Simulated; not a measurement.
# BP (F-43m): V_P-Be_B, q = 0, part 2 of 2

Wanted: the geometry of V_P-Be_B at charge 0 in BP (F-43m), and the states that it brings. We take a cell of 54 host atoms with 1 site emptied and Be put on another atom's site.

Plane-wave PAW DFT, r2SCAN; relaxation and single points of a defect supercell.

So far: The starting structure; Relaxation, r2SCAN.

### 3. Levels and charges at this geometry

Level of this step: plane-wave PAW DFT, r2SCAN; single point of a neutral defect supercell on the structure relaxed with r2SCAN; PAW set soft_1.

This run also reports how far each state near the gap is spread, and the spin density at the nuclei.

Contents of q0_M2.point/input.yaml:

```yaml
crystal:
  checkpoint: "../q0_M2.relax.run"
  host: checkpoint
basis:
  ecutwfc: 500
  xc_grid: 2
hamiltonian:
  xc: r2scan
  pseudopotentials: { kind: paw, paw: { folder: soft_1 } }
kpoints:
  mp_grid: { grid: [2, 2, 2], shift: [0.5, 0.5, 0.5] }
magnetization:
  spin_polarized: true
  initial_magnetization: 2
  spin_locking: { lock_magnetization: hard }
scf:
  occupations: { method: fixed }
  max_iter: 60
output:
  forces: true
  eigenvalues: true
  charged_corrections:
    epsilon: 9.31
    static_epsilon: 9.42
    defect_position: [0.291667, 0.625, 0.625]
  eigenstates: { localisation: true }
  populations: true
  efg: {}
  band_densities: [{ bands: [v1, v1] }, { bands: [c1, c1] }]
  write_density: true
  write_potential: true
  volumetric_format: npy
  elf: true
checkpoint:
  read: "../q0_M2.relax.run"
  write: "../q0_M2.point.run"
  compress: false
  write_wavefunctions: false
  write_every: 100000
```

Command:

```console
$ dft run input.yaml --threads 4 --pin off --max-ram 7536MiB --backend cpu --events-out ev --progress --plain --runs-dir out
```

Numbers of over 12 decimals in the logs are rounded to 6 here.

What it wrote:

```text
[...]
crystal.checkpoint: the structure is that of <dir>, a `relax` run, at its step 9: its result, under r2scan at a charge of 0 e; 53 atoms read, 0 with a starting moment; crystal.structure_sha256 for this input is
[...]
Crystal: 53 atoms, lattice volume = 630.129 Å³
Basis set: ecut = 500 eV, 16049 PW (Γ), exchange–correlation on 144×144×144 points (8 copies of the dense FFT grid, shifted against one another)
Bands: 159, of which v1, the nominal top of the filled ones, is band 105 counted from 1 (104 counted from 0)
Symmetry: 1 space group operations
[...]
k-points: 4 of 8 (time reversal used)
[...]
Stability of the state it starts from, as read at its close in the collinear treatment: not read, because the mixer in use, unlike msr1, does not test its closes by its own steps (another_mixer); its run was given moments
Starting moments: Σ|m| = 2 μB on 53 of 53 sites; this step starts from the density that it was given
[...]
SCF iter   1: F=—  HF=-23922.069646 eV  |F-HF|=—  |Δ(HF+E_count)|=         —  Δρ=6.94e-7 (↑6.94e-7 ↓5.03e-7)  dr2=1.05e-8  dr2_τ=3.31e-11  dr2_m=2.73e-10  M=2.000 μB ∫|m|=2.218 μB  β_m=1.20  ethr=1.59e-11  ⟨swp⟩=3.4  Hψ=2994  notcnv=0
[...]
SCF iter   2: F=-23922.069646 eV  HF=-23922.069646 eV  |F-HF|=3.82e-9  |Δ(HF+E_count)|=   1.28e-9  Δρ=6.74e-7 (↑6.74e-7 ↓4.07e-7)  dr2=1.04e-8  dr2_τ=2.78e-11  dr2_m=2.72e-10  M=2.000 μB ∫|m|=2.218 μB  ethr=5.02e-12  ⟨swp⟩=8.5  Hψ=5951  notcnv=0
SCF 1 converged in 2 iterations: F = -23922.069646 eV  dr2 = 1.04e-8
[...]
this state was not tested for a lower state beside it, because the mixer in use, unlike msr1, does not test its closes by its own steps (another_mixer; see scf.mixing.algorithm and scf.lower_state_search)
SCF converged after 2 iterations
Magnetization: 2.0000 μB (106.0000 up, 104.0000 down)
Absolute magnetization: 2.2219 μB (∫|ρ↑−ρ↓|, with the PAW one-centre terms)
[...]
Per-site moments (μB) at R_I (Å): [(0.00425455, 0.809703), (0.00160316, 0.799115), (0.00598778, 0.808706), [... 50 left out ...]
Free energy (F): -23922.069646 eV
[...]
Internal energy: -23922.069646 eV  (E = F + TS)
E sigma→0 (E₀):  -23922.069646 eV
Fermi energy:    9.331237 (↑ 10.022733, ↓ 8.561657) eV
[...]
--- Forces (eV/Å), atoms counted from 1 ---
  atom   1  B     -0.00189921     0.00080131     0.00115680
  atom   2  P      0.00531003    -0.00265408    -0.00098921
  [... 3 atoms left out ...]
  atom   6  P      0.00079965    -0.00221509     0.00076678
  [... 4 atoms left out ...]
  atom  11  P      0.00425369    -0.00543277    -0.00165309
  [... 1 atom left out ...]
  atom  13  P     -0.00098645    -0.00106707    -0.00072360
  [... 1 atom left out ...]
  atom  15  P      0.00517875    -0.00676893    -0.00055449
  atom  16  B     -0.00008085    -0.00098521    -0.00297626
  [... 10 atoms left out ...]
  atom  27  P      0.00478834    -0.00754365    -0.00381178
  atom  28  B     -0.00288413     0.00118615    -0.00269503
  [... 3 atoms left out ...]
  atom  32  B     -0.00189452     0.00046692    -0.00158879
  [... 1 atom left out ...]
  atom  34  Be    -0.00170545     0.00947442     0.00612324
  [... 12 atoms left out ...]
  atom  47  P     -0.00002558    -0.00218362     0.00166992
  [... 6 atoms left out ...]
  max |Σ_I F_I| component: 5.58e-3 eV/Å
--- PAW observables at the nuclei: V_zz in 10²¹ V/m², potentials from the cell's mean, atoms counted from 1 ---
  [... 10 lines on atoms farther from the defect left out ...]
  atom   6  P  V_zz =    +1.304622   η = 0.2330   by run symmetry: allowed
            electrostatic potential = -1494.643997 V   contact ρ = 16084.056641 e/Å³   contact ρ_s (e/Å³): all electrons -0.053322, valence -0.039041
  [... 8 lines on atoms farther from the defect left out ...]
  atom  11  P  V_zz =    -5.498071   η = 0.1502   by run symmetry: allowed
[...]
atom  13  P  V_zz =    +1.321961   η = 0.1885   by run symmetry: allowed
[...]
atom  15  P  V_zz =    -5.607790   η = 0.1315   by run symmetry: allowed
[...]
atom  16  B  V_zz =    +1.225032   η = 0.0386   by run symmetry: allowed
[...]
atom  27  P  V_zz =    -4.691364   η = 0.2374   by run symmetry: allowed
[...]
atom  28  B  V_zz =    +1.640115   η = 0.0359   by run symmetry: allowed
[...]
atom  32  B  V_zz =    +1.759839   η = 0.0369   by run symmetry: allowed
[...]
atom  34  Be V_zz =    +1.203883   η = 0.0871   by run symmetry: allowed
[...]
atom  47  P  V_zz =    +1.022783   η = 0.5509   by run symmetry: allowed
[...]
--- Band table (eV; the first three rows and the last of 8) ---
[...]
[... further k-points left out ...]
--- Löwdin populations: 53 sites ---
  site symbol       q [e]    m [muB]
     0      B      3.6316     0.0073
     1      P      4.2892     0.0023
  [... 3 atoms left out ...]
     5      P      4.2806    -0.0203
  [... 4 atoms left out ...]
    10      P      4.8363     0.0197
  [... 1 atom left out ...]
    12      P      4.2812    -0.0184
  [... 1 atom left out ...]
    14      P      4.8389     0.0180
    15      B      3.5861     0.5830
  [... 10 atoms left out ...]
    26      P      4.8168     0.0478
    27      B      3.5594     0.4740
  [... 3 atoms left out ...]
    31      B      3.5507     0.4454
  [... 1 atom left out ...]
    33     Be      0.5903     0.0180
  [... 12 atoms left out ...]
    46      P      4.2788    -0.0236
  [... 6 atoms left out ...]
  spilling = 0.010025 (of n_electrons = 210.000000)
--- Band densities, each state counted as filled ---
  window                                       electrons  max residual (eV)  cut levels
  bands: [v1, v1]                    1.000000 + 1.000000             4.3e-5           0
  bands: [c1, c1]                    1.000000 + 1.000000             4.8e-5           0
```

It took 62 s on 4 threads of Arm Neoverse V1, shared host; peak memory 2.9 GiB; 4 min of CPU time.

States next to the filling edge at the first k-point, on the run's own zero (eigenstates.tsv). The participation number counts the atoms that a state is spread over, of 53; bands count from 0.

```tsv
spin	band	energy (eV)	occupation	participation	largest share on	share
down	98	7.345	1.00	40.2	B52	0.05
down	99	7.687	1.00	48.0	B9	0.03
down	100	7.837	1.00	33.7	P15	0.07
down	101	7.864	1.00	34.4	P27	0.08
down	102	8.462	1.00	11.6	B32	0.16
down	103	8.562	1.00	33.3	P15	0.06
down	104	8.640	0.00	31.0	P27	0.08
down	105	10.738	0.00	47.8	B32	0.05
down	106	10.757	0.00	50.0	B16	0.04
down	107	10.875	0.00	50.7	P31	0.03
down	108	11.038	0.00	38.2	B32	0.08
up	100	7.707	1.00	50.7	P35	0.03
up	101	7.792	1.00	34.1	P27	0.08
up	102	7.798	1.00	33.9	P11	0.08
up	103	8.475	1.00	32.6	P15	0.06
up	104	8.491	1.00	32.5	P27	0.07
up	105	10.023	1.00	8.1	B16	0.31
up	106	10.074	0.00	8.1	B32	0.26
up	107	10.797	0.00	51.1	P53	0.03
up	108	10.807	0.00	50.1	P35	0.03
up	109	10.813	0.00	48.9	P35	0.03
up	110	11.113	0.00	46.5	B1	0.03
```

Under r2SCAN at the first k-point of a 2×2×2 shifted mesh, the highest filled state is spin up, spread over 8 of 53 atoms, and the lowest empty one, 1.38 eV below it, is spin down, spread over 31 of 53 atoms.

Löwdin populations of the atoms near the centre, and their excess over far atoms of the same element, which can also hold differences between inequivalent host sites (the log counts sites from 0):

```tsv
atom	distance from the centre (Å)	electrons	excess
Be34	0.88	0.590	-
P15	2.49	4.839	0.541
P11	2.49	4.836	0.539
P27	2.50	4.817	0.519
B16	2.63	3.586	-0.041
B28	2.64	3.559	-0.067
B32	2.65	3.551	-0.076
P6	3.35	4.281	-0.017
```

The largest moments in the atoms' spheres: B16 0.21, B28 0.17, B32 0.16, B40 0.03, B48 0.03, B18 0.03 μB.

Isotropic hyperfine couplings from the contact spin densities (Fermi contact term with core polarisation, no dipolar part), the largest:

```tsv
atom	isotope	distance from the centre (Å)	contact spin density (e/Å³)	A (MHz)
B16	11B	2.63	0.680	72.3
B28	11B	2.64	0.560	59.5
B32	11B	2.65	0.529	56.2
B18	11B	5.17	0.207	22.0
B48	11B	5.16	0.199	21.1
B40	11B	5.16	0.197	21.0
P27	31P	2.50	0.145	19.4
P45	31P	4.03	-0.144	-19.3
P4	31P	4.03	-0.120	-16.1
P8	31P	4.03	-0.110	-14.7
```

Spin density in the ac plane at fractional y = 0.625, through the centre, with atoms of P and B and Be within 0.45 Å of it.

Ten even steps from '_' (-0.01 e/Å³) to '@' (0.22 e/Å³), each cell a mean:
```
______________________________________........________
______________________________________________________
______________________________________________________
______________________________________________________
______________________________________________....____
..::..________________________________________..::..__
==++--::..____________________________________..::....
**@@**--......__________..____________....______......
--%%##==::........____........________......__________
..--==--::........______......__________......________
__....::..........________..__________________________
______..............__________________________________
__________....::::::..________________________________
____________..--====::..______________________________
____________..--**##==::______________________________
______________..--====::______________________________
__________________....________________________________
__________________........____________________________
__________________..........__________________________
______________________....____________________________
______________________________________________________
______________....________________....________________
________________....________________......____________
______________________________________......__________
```
Columns run along a (9.6 Å), rows up along c (9.6 Å). Atoms in or near the plane, at fractional coordinates: P at (0.25, 0.25), P at (0.25, 0.92), B at (0.00, 0.00), B at (0.00, 0.33), B at (0.98, 0.68), P at (0.58, 0.25), P at (0.59, 0.58), P at (0.58, 0.92), B at (0.33, 0.00), B at (0.34, 0.31), Be at (0.33, 0.66), P at (0.92, 0.25), P at (0.92, 0.58), P at (0.92, 0.92) and more.

ELF in the ac plane at fractional y = 0.625, through the centre, with atoms of P and B and Be within 0.45 Å of it. It is the smooth field of the valence electrons, not physical close to the nuclei.

Ten even steps from '0' (0.02) to '9' (0.96), each cell a mean:
```
648995799548996799648996799
867993269867995179867994169
754675237854685126764675126
641258888741246777641247777
851027999851014899841015899
974114899851012689862113689
576311454323434565455435654
357631100017877885137877885
767752100028997799548996799
987642111138996379867995269
875421111136897126864685126
752100133212467667752246777
851001355420025799851014899
863112566663112589863102589
455545776577544565555434565
137876897348876885137876885
648996699648996699648996799
867995169867995169867995269
764675126865786126864685126
741246777752356777742246777
841014899851014899851014899
863112689862002589863102689
456544665455434565456434664
138877885138876885138877885
```
Columns run along a (9.6 Å), rows up along c (9.6 Å). Atoms in or near the plane, at fractional coordinates: P at (0.25, 0.25), P at (0.25, 0.92), B at (0.00, 0.00), B at (0.00, 0.33), B at (0.98, 0.68), P at (0.58, 0.25), P at (0.59, 0.58), P at (0.58, 0.92), B at (0.33, 0.00), B at (0.34, 0.31), Be at (0.33, 0.66), P at (0.92, 0.25), P at (0.92, 0.58), P at (0.92, 0.92) and more.

Electrostatic potential energy in the ac plane at fractional y = 0.625, through the centre, with atoms of P and B and Be within 0.45 Å of it. With pseudopotentials it is smooth inside the atoms' cores, unlike the true potential.

Ten even steps from '0' (-39 eV) to '9' (12 eV), each cell a mean:
```
436742366436752366436752367
878740026878840016778840015
799972004899962003799972002
799997324899986313799996313
899999877899999867899999866
799999887899999987789999876
479999864479999973368999853
258999973247888873126877763
568999986347864466436752356
889999998778851026778840015
799999999999972003799972002
799999999999996313799996313
899999999999999766899999866
789999998999999987789999987
368999986579999974368999973
126877885237877774126877874
436752366325752366435752367
778840015766740015777840015
799972003788872003799972002
799996323799987313799996313
899999877899999877899999866
789999987789999987789999976
268999973368999973368999973
126877873127887873126877873
```
Columns run along a (9.6 Å; values clipped at the 3rd and 97th percentile), rows up along c (9.6 Å). Atoms in or near the plane, at fractional coordinates: P at (0.25, 0.25), P at (0.25, 0.92), B at (0.00, 0.00), B at (0.00, 0.33), B at (0.98, 0.68), P at (0.58, 0.25), P at (0.59, 0.58), P at (0.58, 0.92), B at (0.33, 0.00), B at (0.34, 0.31), Be at (0.33, 0.66), P at (0.92, 0.25), P at (0.92, 0.58), P at (0.92, 0.92) and more.

### 4. Summary of results

| Quantity | Value |
| --- | --- |
| charge | 0 |
| total moment | 2.00 μB, locked in the input |
| energy over the lowest state of this charge, uncorrected | 0.90 eV |
| energy gained in the first finished relaxation of this state as set up | 2.12 eV, from the randomly displaced start |
| largest displacement from the ideal sites | 0.19 Å |
| atoms nearest to the centre | Be 0.88, P 2.49, P 2.49, P 2.50, B 2.63, B 2.64, B 2.65 Å |
| highest filled state at the first k-point | spin up, spread over 8 of 53 atoms |
| lowest empty state at the first k-point | 1.38 eV below it, spin down, spread over 31 of 53 atoms |
| largest contact hyperfine coupling | 72 MHz (11B, B16) |

What this shows: At charge 0 the cell relaxes by 2.12 eV from its start (a figure that depends in part on that start) in its first finished relaxation; after the last one (r2SCAN) atoms stand up to 0.19 Å from the ideal sites; at the first k-point the highest filled state is spread over 8 of 53 atoms and the lowest empty one lies 1.38 eV below it. Another run of this charge, with another spin or start, lies 0.90 eV lower under r2SCAN at a 2×2×2 shifted mesh, so this is not the ground state. The energy fell by 2.117 eV from the randomly displaced start; against the sites as typed, B32 ends farthest off, by 0.19 Å, once the mean shift is taken out. Keep in mind: r2SCAN makes the gap too small and tends to spread out bound carriers.

[Logs are printed without paths, hosts, clocks, repeated set-up lines and the standing remarks that a program may print on its own settings, such as how far it seeks lower states.]

[Hosts, paths, dates, database ids (printed as entryN), source tags and the programs' standing remarks are cut or masked in the printed files.]

[A defect's name tells the site on which it was built; relaxed atoms can leave that site.]

[For some hosts the program warned that the k-mesh of the response run may be too coarse for force constants and the static dielectric constant; such warnings are not shown here.]
